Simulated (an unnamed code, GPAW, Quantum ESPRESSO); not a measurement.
# Bands by layer and vacuum level of monolayer T-CdCl2, part 7 of 8

Wanted: the bands by layer, the work function or ionisation potential, and valence spectra of monolayer T-CdCl2. Spin–orbit coupling is left out of the bands unless a step names it.

unnamed code, Quantum ESPRESSO 7.5 and GPAW 26.7.0; DFT, LDA, plane-wave PAW, default files, scalar-relativistic (the session's first sound run).

So far. Step 2 (The crystal that the slab is cut from): At this lattice the functional leaves a pressure of -3.4 GPa, which narrows the bands against the functional's own equilibrium. Step 4 (Bands by layer): The largest force component on a free atom is 0.082 eV/Å. The relaxation held a dispersion term that this run leaves out, so the two needn't agree; the term doesn't enter the levels.

### Step 10. GPAW with atomic orbitals

This step: DFT, LDA, PAW datasets of GPAW, numerical atomic orbitals (LCAO), scalar-relativistic (GPAW 26.7.0).

An atomic-orbital basis pays off in large cells; this run shows what it costs in accuracy.

Input file run.py:

```python
import json
import numpy as np
from ase import Atoms
from ase.parallel import paropen
from gpaw import GPAW, PW, FermiDirac, Mixer, MixerDif, setup_paths

atoms = Atoms(['Cl', 'Cd', 'Cl'],
              cell=[[3.857618, 0.0, 0.0], [1.91618, 3.348375, 0.0], [0.0, 0.0, 17.873967]],
              scaled_positions=[[0.931124, 0.973953, 0.575526], [0.597231, 0.640694, 0.5], [0.263338, 0.307435, 0.424474]],
              pbc=(True, True, True))
params = dict(mode='lcao',
              xc='LDA',
              kpts={'size': (8, 8, 1), 'gamma': True},
              occupations=FermiDirac(0.02),
              nbands=-8,
              maxiter=200,
              txt='gs.txt',
              basis='dzp',
              h=0.2,
              mixer=Mixer(0.05, 8, 80))
atoms.calc = calc = GPAW(**params)
atoms.get_potential_energy()
ef = calc.get_fermi_level()
nk, ns = len(calc.get_ibz_k_points()), calc.get_number_of_spins()
out = dict(free=atoms.get_potential_energy(force_consistent=True), ef=ef, nel=calc.get_number_of_electrons(), cell=atoms.cell[:], frac=atoms.get_scaled_positions(wrap=False),
           eig=[[calc.get_eigenvalues(k, s) for k in range(nk)] for s in range(ns)], forces=atoms.get_forces(apply_constraint=False))
out['v'] = calc.get_electrostatic_potential().mean(axis=(0, 1))
out['site_potential'] = calc.get_atomic_electrostatic_potentials()
dos = calc.dos(shift_fermi_level=False)
e = ef + np.arange(-30, 12, 0.05)
out['e'], out['dos'] = e - ef, dos.raw_dos(e, width=0.12)
kpts = [[0.5, 0.0, 0.0], [0.458333, 0.0, 0.0], [0.416667, 0.0, 0.0], [0.375, 0.0, 0.0], ..., [0.022727, -0.022727, 0.0]]  # list cut here
bands = calc.fixed_density(kpts=kpts, symmetry='off', txt='bands.txt')
out['band_e'] = [[bands.get_eigenvalues(k, s) for k in range(len(kpts))] for s in range(ns)]
bands.write('bands.gpw', mode='all')
with paropen('out.json', 'w') as f:
    json.dump(out, f, default=lambda a: a.tolist())
```

Started as:

```sh
> OMP_NUM_THREADS=1 mpirun -n 4 gpaw python run.py > run.log
```

The log of the run:

```text
__  _  _
 | _ |_)|_||  |
 |__||  | ||/\| - 26.7.0

units:  Angstrom and eV
cores:  4
OpenMP: True

Versions:

Paths:

Git-hashes:

OMP_NUM_THREADS: 1

Environment variables:
  GPAW_CPUPY:          False
  GPAW_DEBUG:          False
  GPAW_MPI_BACKEND:    cgpaw
  GPAW_MPI_OPTIONS:    None
  GPAW_NO_C_EXTENSION: False
  GPAW_NO_GPU_MPI:     False
  GPAW_TRACE:          False
  GPAW_USE_GPUS:       False

Input parameters:
  mode=LCAO(),
  basis={'default': 'dzp'},
  h=0.2,
  kpts=MonkhorstPack(size=(8, 8, 1), gamma=True),
  maxiter=200,
  mixer=Pulay(name='pulay', nmaxold=8, beta=0.05, weight=80, sigma=0.015, g_ss=None),
  nbands=-8,
  occupations=Occupations(name='fermi-dirac', width=0.02, fixmagmom=False),
  xc=XC(name='LDA')

                  Cl

            Cd

       Cl

Atoms  # Å, Bohr magnetons
|   | symbol |        x |        y |         z |    initial magnetic moments |
|---|--------|----------|----------|-----------|-----------------------------|
| 0 |     Cl | 5.458190 | 3.261160 | 10.286933 | ( 0.0000,  0.0000,  0.0000) |
| 1 |     Cd | 3.531574 | 2.145284 |  8.936984 | ( 0.0000,  0.0000,  0.0000) |
| 2 |     Cl | 1.604958 | 1.029408 |  7.587034 | ( 0.0000,  0.0000,  0.0000) |

Unit cell  # Å
| periodic |        x |        y |         z |   lengths |    angles |
|----------|----------|----------|-----------|-----------|-----------|
|      yes | 3.857618 | 0.000000 |  0.000000 |  3.857618 | 90.000000 |
|      yes | 1.916180 | 3.348375 |  0.000000 |  3.857896 | 90.000000 |
|      yes | 0.000000 | 0.000000 | 17.873967 | 17.873967 | 60.218719 |

Number of symmetries: 1
Symmetry operations  # r_c * U_cc + t_c -> r_c
|   | kind |            matrix            |
|---|------|------------------------------|
| 0 |  E   |  1, 0, 0,  0, 1, 0,  0, 0, 1 |

BZ-sampling:
  Number of BZ points: 64
  Number of IBZ points: 34

  Monkhorst-Pack size: [8, 8, 1]
  Monkhorst-Pack shift: [0.0625, 0.0625, 0.0]

K-points  # in reciprocal-cell coordinates
|     |                                coordinates |     weight |
|-----|--------------------------------------------|------------|
|   0 | (  0.00000000,   0.00000000,   0.00000000) | 0.01562500 |
|   1 | (  0.00000000,   0.12500000,   0.00000000) | 0.03125000 |
|   2 | (  0.00000000,   0.25000000,   0.00000000) | 0.03125000 |
|   3 | (  0.00000000,   0.37500000,   0.00000000) | 0.03125000 |
|   4 | (  0.00000000,   0.50000000,   0.00000000) | 0.01562500 |
|   5 | (  0.12500000,  -0.37500000,   0.00000000) | 0.03125000 |
|   6 | (  0.12500000,  -0.25000000,   0.00000000) | 0.03125000 |
|   7 | (  0.12500000,  -0.12500000,   0.00000000) | 0.03125000 |
|   8 | (  0.12500000,   0.00000000,   0.00000000) | 0.03125000 |
|   9 | (  0.12500000,   0.12500000,   0.00000000) | 0.03125000 |
| ... |                                            |            |
|  33 | (  0.50000000,   0.50000000,   0.00000000) | 0.01562500 |

basis functions: 47
Spin-components: 1 (collinear spins)
Bands:           21
Projectors:      16
Spin-degeneracy: 2
Datatype:        <class 'complex'>

  Storage: CPU
  Wave functions: 536_928 bytes (134_232 per core)

Parallelization:
  kpt:    4
  domain: 1
  band:   1

Density:
  Valence electrons: 26.0
  Components: 1
  Grid points: [16 16 88]
  Charge: 0.0  # |e|

Potential:
  Grid points: [16 16 88]

species:
  Cl:
    name:    Chlorine
    Z:       17.0
    valence: 7
    core:    10
    charge:  0.0  # [|e|]
    file:    Cl.LDA.gz
    compensation charges:
      type: gauss
      rc: 0.25  # [Å]
      lmax: 2
    cutoffs:
      filter: 1.40  # [Å]
      core: 1.49  # [Å]
    projectors
    | kind |    occ | energy [eV] | rcut [Å] |
    |------|--------|-------------|----------|
    |   3s |  2.000 |     -20.688 |    0.794 |
    |   3p |  5.000 |      -8.701 |    0.794 |
    |    s |        |       6.523 |    0.794 |
    |    p |        |      18.511 |    0.794 |
    |    d |        |       0.000 |    0.794 |

    LCAO basis set for Cl:
      Name: dzp
      File: Cl.dzp.basis.gz
      Number of radial functions: 5
      Number of spherical harmonics: 13
        l=0, rc=5.1719 Bohr: 3s-sz confined orbital
        l=1, rc=6.2656 Bohr: 3p-sz confined orbital
        l=0, rc=2.8281 Bohr: 3s-dz split-valence wave
        l=1, rc=3.5156 Bohr: 3p-dz split-valence wave
        l=2, rc=6.2656 Bohr: d-type Gaussian polarization
      Number of RI-basis functions 0

  Cd:
    name:    Cadmium
    Z:       48.0
    valence: 12
    core:    36
    charge:  0.0  # [|e|]
    file:    Cd.LDA.gz
    compensation charges:
      type: gauss
      rc: 0.38  # [Å]
      lmax: 2
    cutoffs:
      filter: 2.12  # [Å]
      core: 2.62  # [Å]
    projectors
    | kind |    occ | energy [eV] | rcut [Å] |
    |------|--------|-------------|----------|
    |   5s |  2.000 |      -5.950 |    1.191 |
    |   5p |  0.000 |      -1.328 |    1.228 |
    |   4d | 10.000 |     -11.904 |    1.164 |
    |    s |        |      21.261 |    1.191 |
    |    p |        |      25.883 |    1.228 |
    |    d |        |      15.307 |    1.164 |

    LCAO basis set for Cd:
      Name: dzp
      File: Cd.dzp.basis.gz
      Number of radial functions: 7
      Number of spherical harmonics: 21
        l=0, rc=8.5781 Bohr: 5s-sz confined orbital
        l=1, rc=12.6406 Bohr: 5p-sz confined orbital
        l=2, rc=4.9062 Bohr: 4d-sz confined orbital
        l=0, rc=5.0625 Bohr: 5s-dz split-valence wave
        l=1, rc=7.7188 Bohr: 5p-dz split-valence wave
        l=2, rc=2.9844 Bohr: 4d-dz split-valence wave
        l=1, rc=8.5781 Bohr: p-type Gaussian polarization
      Number of RI-basis functions 0

Reference energy: -177074.225918  # eV

eigensolver:
  <gpaw.new.lcao.eigensolver.LCAOEigensolver object at 0x5cf4f8cb6600>
density mixing:
  Pulay-Mixer
  Linear mixing parameters: 0.05
  Old densities: 8
  Fourier metric: weight=80, sigma=0.015

occupation numbers:
  Fermi-Dirac:
    width: 0.0200  # eV

FastPoissonSolver using
    Stencil: 8*3+1=25 point O(h^6) finite-difference Laplacian
    FFT axes: [np.int64(0), np.int64(1), np.int64(2)]
    FST axes: []

xc functional:
  name: None
interpolation: tri-quintic # 5. degree polynomial

                  Cl

            Cd

       Cl

Atoms  # Å, Bohr magnetons
|   | symbol |        x |        y |         z |    initial magnetic moments |
|---|--------|----------|----------|-----------|-----------------------------|
| 0 |     Cl | 5.458190 | 3.261160 | 10.286933 | ( 0.0000,  0.0000,  0.0000) |
| 1 |     Cd | 3.531574 | 2.145284 |  8.936984 | ( 0.0000,  0.0000,  0.0000) |
| 2 |     Cl | 1.604958 | 1.029408 |  7.587034 | ( 0.0000,  0.0000,  0.0000) |

Unit cell  # Å
| periodic |        x |        y |         z |   lengths |    angles |
|----------|----------|----------|-----------|-----------|-----------|
|      yes | 3.857618 | 0.000000 |  0.000000 |  3.857618 | 90.000000 |
|      yes | 1.916180 | 3.348375 |  0.000000 |  3.857896 | 90.000000 |
|      yes | 0.000000 | 0.000000 | 17.873967 | 17.873967 | 60.218719 |

Number of symmetries: 1
Symmetry operations  # r_c * U_cc + t_c -> r_c
|   | kind |            matrix            |
|---|------|------------------------------|
| 0 |  E   |  1, 0, 0,  0, 1, 0,  0, 0, 1 |

BZ-sampling:
  Number of BZ points: 64
  Number of IBZ points: 34

  Monkhorst-Pack size: [8, 8, 1]
  Monkhorst-Pack shift: [0.0625, 0.0625, 0.0]

K-points  # in reciprocal-cell coordinates
|     |                                coordinates |     weight |
|-----|--------------------------------------------|------------|
|   0 | (  0.00000000,   0.00000000,   0.00000000) | 0.01562500 |
|   1 | (  0.00000000,   0.12500000,   0.00000000) | 0.03125000 |
|   2 | (  0.00000000,   0.25000000,   0.00000000) | 0.03125000 |
|   3 | (  0.00000000,   0.37500000,   0.00000000) | 0.03125000 |
|   4 | (  0.00000000,   0.50000000,   0.00000000) | 0.01562500 |
|   5 | (  0.12500000,  -0.37500000,   0.00000000) | 0.03125000 |
|   6 | (  0.12500000,  -0.25000000,   0.00000000) | 0.03125000 |
|   7 | (  0.12500000,  -0.12500000,   0.00000000) | 0.03125000 |
|   8 | (  0.12500000,   0.00000000,   0.00000000) | 0.03125000 |
|   9 | (  0.12500000,   0.12500000,   0.00000000) | 0.03125000 |
| ... |                                            |            |
|  33 | (  0.50000000,   0.50000000,   0.00000000) | 0.01562500 |

basis functions: 47
Spin-components: 1 (collinear spins)
Bands:           21
Projectors:      16
Spin-degeneracy: 2
Datatype:        <class 'complex'>

  Storage: CPU
  Wave functions: 536_928 bytes (134_232 per core)

Parallelization:
  kpt:    4
  domain: 1
  band:   1

Density:
  Valence electrons: 26.0
  Components: 1
  Grid points: [16 16 88]
  Charge: 0.0  # |e|

Potential:
  Grid points: [16 16 88]

species:
  Cl:
    name:    Chlorine
    Z:       17.0
    valence: 7
    core:    10
    charge:  0.0  # [|e|]
    file:    Cl.LDA.gz
    compensation charges:
      type: gauss
      rc: 0.25  # [Å]
      lmax: 2
    cutoffs:
      filter: 1.40  # [Å]
      core: 1.49  # [Å]
    projectors
    | kind |    occ | energy [eV] | rcut [Å] |
    |------|--------|-------------|----------|
    |   3s |  2.000 |     -20.688 |    0.794 |
    |   3p |  5.000 |      -8.701 |    0.794 |
    |    s |        |       6.523 |    0.794 |
    |    p |        |      18.511 |    0.794 |
    |    d |        |       0.000 |    0.794 |

    LCAO basis set for Cl:
      Name: dzp
      File: Cl.dzp.basis.gz
      Number of radial functions: 5
      Number of spherical harmonics: 13
        l=0, rc=5.1719 Bohr: 3s-sz confined orbital
        l=1, rc=6.2656 Bohr: 3p-sz confined orbital
        l=0, rc=2.8281 Bohr: 3s-dz split-valence wave
        l=1, rc=3.5156 Bohr: 3p-dz split-valence wave
        l=2, rc=6.2656 Bohr: d-type Gaussian polarization
      Number of RI-basis functions 0

  Cd:
    name:    Cadmium
    Z:       48.0
    valence: 12
    core:    36
    charge:  0.0  # [|e|]
    file:    Cd.LDA.gz
    compensation charges:
      type: gauss
      rc: 0.38  # [Å]
      lmax: 2
    cutoffs:
      filter: 2.12  # [Å]
      core: 2.62  # [Å]
    projectors
    | kind |    occ | energy [eV] | rcut [Å] |
    |------|--------|-------------|----------|
    |   5s |  2.000 |      -5.950 |    1.191 |
    |   5p |  0.000 |      -1.328 |    1.228 |
    |   4d | 10.000 |     -11.904 |    1.164 |
    |    s |        |      21.261 |    1.191 |
    |    p |        |      25.883 |    1.228 |
    |    d |        |      15.307 |    1.164 |

    LCAO basis set for Cd:
      Name: dzp
      File: Cd.dzp.basis.gz
      Number of radial functions: 7
      Number of spherical harmonics: 21
        l=0, rc=8.5781 Bohr: 5s-sz confined orbital
        l=1, rc=12.6406 Bohr: 5p-sz confined orbital
        l=2, rc=4.9062 Bohr: 4d-sz confined orbital
        l=0, rc=5.0625 Bohr: 5s-dz split-valence wave
        l=1, rc=7.7188 Bohr: 5p-dz split-valence wave
        l=2, rc=2.9844 Bohr: 4d-dz split-valence wave
        l=1, rc=8.5781 Bohr: p-type Gaussian polarization
      Number of RI-basis functions 0

Reference energy: -177074.225918  # eV

eigensolver:
  <gpaw.new.lcao.eigensolver.LCAOEigensolver object at 0x5cf4f8a56540>
density mixing:
  Pulay-Mixer
  Linear mixing parameters: 0.05
  Old densities: 8
  Fourier metric: weight=80, sigma=0.015

occupation numbers:
  Fermi-Dirac:
    width: 0.0200  # eV

FastPoissonSolver using
    Stencil: 8*3+1=25 point O(h^6) finite-difference Laplacian
    FFT axes: [np.int64(0), np.int64(1), np.int64(2)]
    FST axes: []

xc functional:
  name: None
interpolation: tri-quintic # 5. degree polynomial

convergence criteria:
- Maximum [total energy] change in last 3 cyles: 0.0005 eV / valence electron
- Maximum integral of absolute [dens]ity change: 0.0001 electrons / valence electron
- Maximum integral of absolute [eigenst]ate change: 4e-08 eV^2 / valence electron
maximum number of iterations: 200

SCF iterations
|iter     |      energy | eigst |  dens |
|---------|-------------|-------|-------|
|iter:   1|   -8.287733 |      c|       |
|iter:   2|   -8.254481 |      c| -1.37 |
|iter:   3|   -8.109688 |      c| -1.40 |
|iter:   4|   -8.088967 |      c| -1.68 |
|iter:   5|   -8.088634 |      c| -2.35 |
|iter:   6|   -8.087942c|      c| -2.45 |
|iter:   7|   -8.087927c|      c| -3.16 |
|iter:   8|   -8.087890c|      c| -3.25 |
|iter:   9|   -8.087889c|      c| -4.02c|

Converged in 9 steps
Energy contributions relative to reference atoms: (reference = -177074.225918)

Energy contributions:
  Kinetic:          20.005286
  Coulomb:         -16.798734
  Zero:              0.486242
  External:          0.000000
  Xc:              -11.780684
  Entropy:          -0.000000
  Spinorbit:         0.000000
  ----------------------------
  Free energy:      -8.087889
  Extrapolated:     -8.087889

dipole moment: (15.277328, 11.110435, 0.000016)  # |e|*Ang

Fermi level: -2.165
Eigenvalues  # (at kpt = [0.000, 0.000, 0.000])
| band index |      eig [eV] | occ [0-2] |
|------------|---------------|-----------|
|          0 |       -18.870 |     2.000 |
|        ... |               |           |
|          5 |       -11.026 |     2.000 |
|          6 |       -11.023 |     2.000 |
|          7 |        -7.695 |     2.000 |
|          8 |        -5.875 |     2.000 |
|          9 |        -5.860 |     2.000 |
|         10 |        -5.730 |     2.000 |
|         11 |        -5.194 |     2.000 |
|         12 |        -5.184 |     2.000 |
|         13 |        -1.103 |     0.000 |
|         14 |         0.949 |     0.000 |
|         15 |         3.850 |     0.000 |
|         16 |         3.893 |     0.000 |
|         17 |         4.582 |     0.000 |
|         18 |         9.334 |     0.000 |
|         19 |        11.826 |     0.000 |
|         20 |        11.876 |     0.000 |

Gap: 4.076 eV
Transition (v -> c):
  (s=0, k=4, n=12, [0.00, 0.50, 0.00]) -> (s=0, k=0, n=13, [0.00, 0.00, 0.00])
Direct/indirect transitions are different
Direct gap: 4.081 eV
Transition at: (s=0, k=0, n=12, [0.00, 0.00, 0.00])

Forces  # eV/Ang
|        x |        y |        z |
|----------|----------|----------|
| -0.01491 |  0.01226 |  0.10477 |  # Cl   0
| -0.00316 |  0.00149 | -0.00139 |  # Cd   1
|  0.01029 | -0.00967 | -0.14363 |  # Cl   2

```

This step gave:

```
free energy                                                         : -8.088 eV
Fermi energy                                                        : -2.165 eV
gap on the k-mesh                                                   : 4.076 eV
ionisation potential, upper face                                    : 8.162 eV
upper vacuum level less the lowest empty level (Kohn–Sham affinity) : 4.085 eV
ionisation potential, lower face                                    : 8.162 eV
```

A(k,E), total over k along the path and E. Zero: valence-band maximum.

Values in eV⁻¹, 12 rows by 16 columns, each cell a mean:
```
0.85 0.85 0.53 0.15 0.15 0.32 0.82 0.84 0.84 0.84 0.69 0.68 0.82 0.83 0.28 0.15
0.16 0.16 0.51 0.80 0.75 0.72 0.20 0.16 0.16 0.12 0.07 0.06 0.09 0.18 0.75 0.75
0.05 0.05 0.07 0.23 0.30 0.10 0.05 0.05 0.05 0.04 0.03 0.03 0.04 0.05 0.11 0.30
0.04 0.04 0.05 0.07 0.08 0.06 0.05 0.04 0.04 0.04 0.04 0.04 0.04 0.05 0.06 0.08
0.07 0.07 0.07 0.09 0.09 0.08 0.07 0.07 0.07 0.06 0.06 0.06 0.06 0.07 0.08 0.09
0.21 0.20 0.20 0.25 0.26 0.21 0.19 0.20 0.20 0.18 0.15 0.15 0.16 0.17 0.21 0.27
1.72 1.69 1.65 2.11 2.21 1.77 1.66 1.72 1.72 1.65 1.57 1.54 1.50 1.64 1.92 2.21
1.02 1.42 2.34 2.68 2.63 2.59 1.69 1.11 1.01 0.89 0.64 0.69 1.27 1.62 2.49 2.62
1.35 1.39 1.14 0.43 0.38 0.84 1.44 1.32 1.34 1.47 1.67 1.67 1.54 1.76 0.79 0.38
1.04 0.94 0.84 0.91 0.91 0.90 0.84 1.08 1.03 1.18 1.38 1.36 1.04 0.70 0.90 0.91
1.05 0.84 0.34 0.15 0.13 0.23 0.68 1.00 1.09 1.01 0.94 0.94 0.93 0.61 0.21 0.13
0.15 0.10 0.06 0.05 0.04 0.05 0.08 0.14 0.16 0.17 0.20 0.19 0.13 0.08 0.05 0.04
```
Columns: k along the path (Å⁻¹) from 0 to 3.50 (not evenly spaced); rows upwards: E (eV) from -4.69 to 5.64.

Peaks of A(k,E) at the labelled points: for each region the eleven nearest the zero at most, each over 6 % of that point's highest, and the highest may be left out; weight and spread sum the levels within three half widths or 0.3 eV, so near peaks share levels. Peaks of the spectral function, the first 40 of 66 rows:

```csv
point,weight on,E (eV),A (1/eV),weight near the peak,rms spread of levels (eV)
S,total,-3.47,1.764,1,0
S,total,-2.79,1.81,1,0
S,total,-1.67,1.948,2,0.24
S,total,-1.21,1.959,2,0.24
S,total,-0.05,3.172,2,0.034
S,total,5.17,1.615,1,0
S,top,-3.47,0.467,0.259,0
S,top,-2.79,0.56,0.313,0
S,top,-1.67,0.623,0.638,0.24
S,top,-1.21,0.623,0.638,0.24
S,top,-0.03,1.067,0.673,0.034
S,top,5.17,0.348,0.215,0
S,middle,-3.47,0.457,0.268,0
S,middle,-2.79,0.338,0.182,0
S,middle,-1.67,0.294,0.329,0.238
S,middle,-1.21,0.35,0.329,0.238
S,middle,-0.07,0.402,0.248,0.028
S,middle,5.17,0.623,0.388,0
Γ,total,-2.51,1.665,1,0
Γ,total,-0.65,4.652,3,0.065
Γ,total,-0.03,3.644,3,0.255
Γ,total,4.07,1.624,1,0
Γ,top,-2.51,0.461,0.274,0
Γ,top,-0.67,1.588,1.011,0.062
Γ,top,-0.03,1.345,1.038,0.242
Γ,top,4.07,0.32,0.194,0
Γ,middle,-2.51,0.464,0.287,0
Γ,middle,-0.61,0.528,0.421,0.233
Γ,middle,-0.03,0.29,0.337,0.268
Γ,middle,4.07,0.511,0.319,0
N,total,-3.45,1.771,1,0
N,total,-2.79,1.817,1,0
N,total,-1.71,1.919,2,0.259
N,total,-1.21,1.93,2,0.259
N,total,-0.05,3.205,2,0.029
N,total,5.15,1.615,1,0
N,top,-3.45,0.469,0.259,0
N,top,-2.79,0.562,0.313,0
N,top,-1.71,0.613,0.638,0.259
N,top,-1.21,0.613,0.638,0.259
```

(Part 7 of 8 ends here.)

[Logs are printed without paths, hosts, clocks, repeated set-up lines and the standing remarks that a program may print on its own settings, such as how far it seeks lower states.]

[Hosts, paths, dates, database ids (printed as entryN), source tags and the programs' standing remarks are cut or masked in the printed files.]

[Maps of the electrostatic potential energy from the unnamed code leave out the sawtooth potential of an applied field or a dipole correction, so their vacuum need not be flat; work functions include it.]
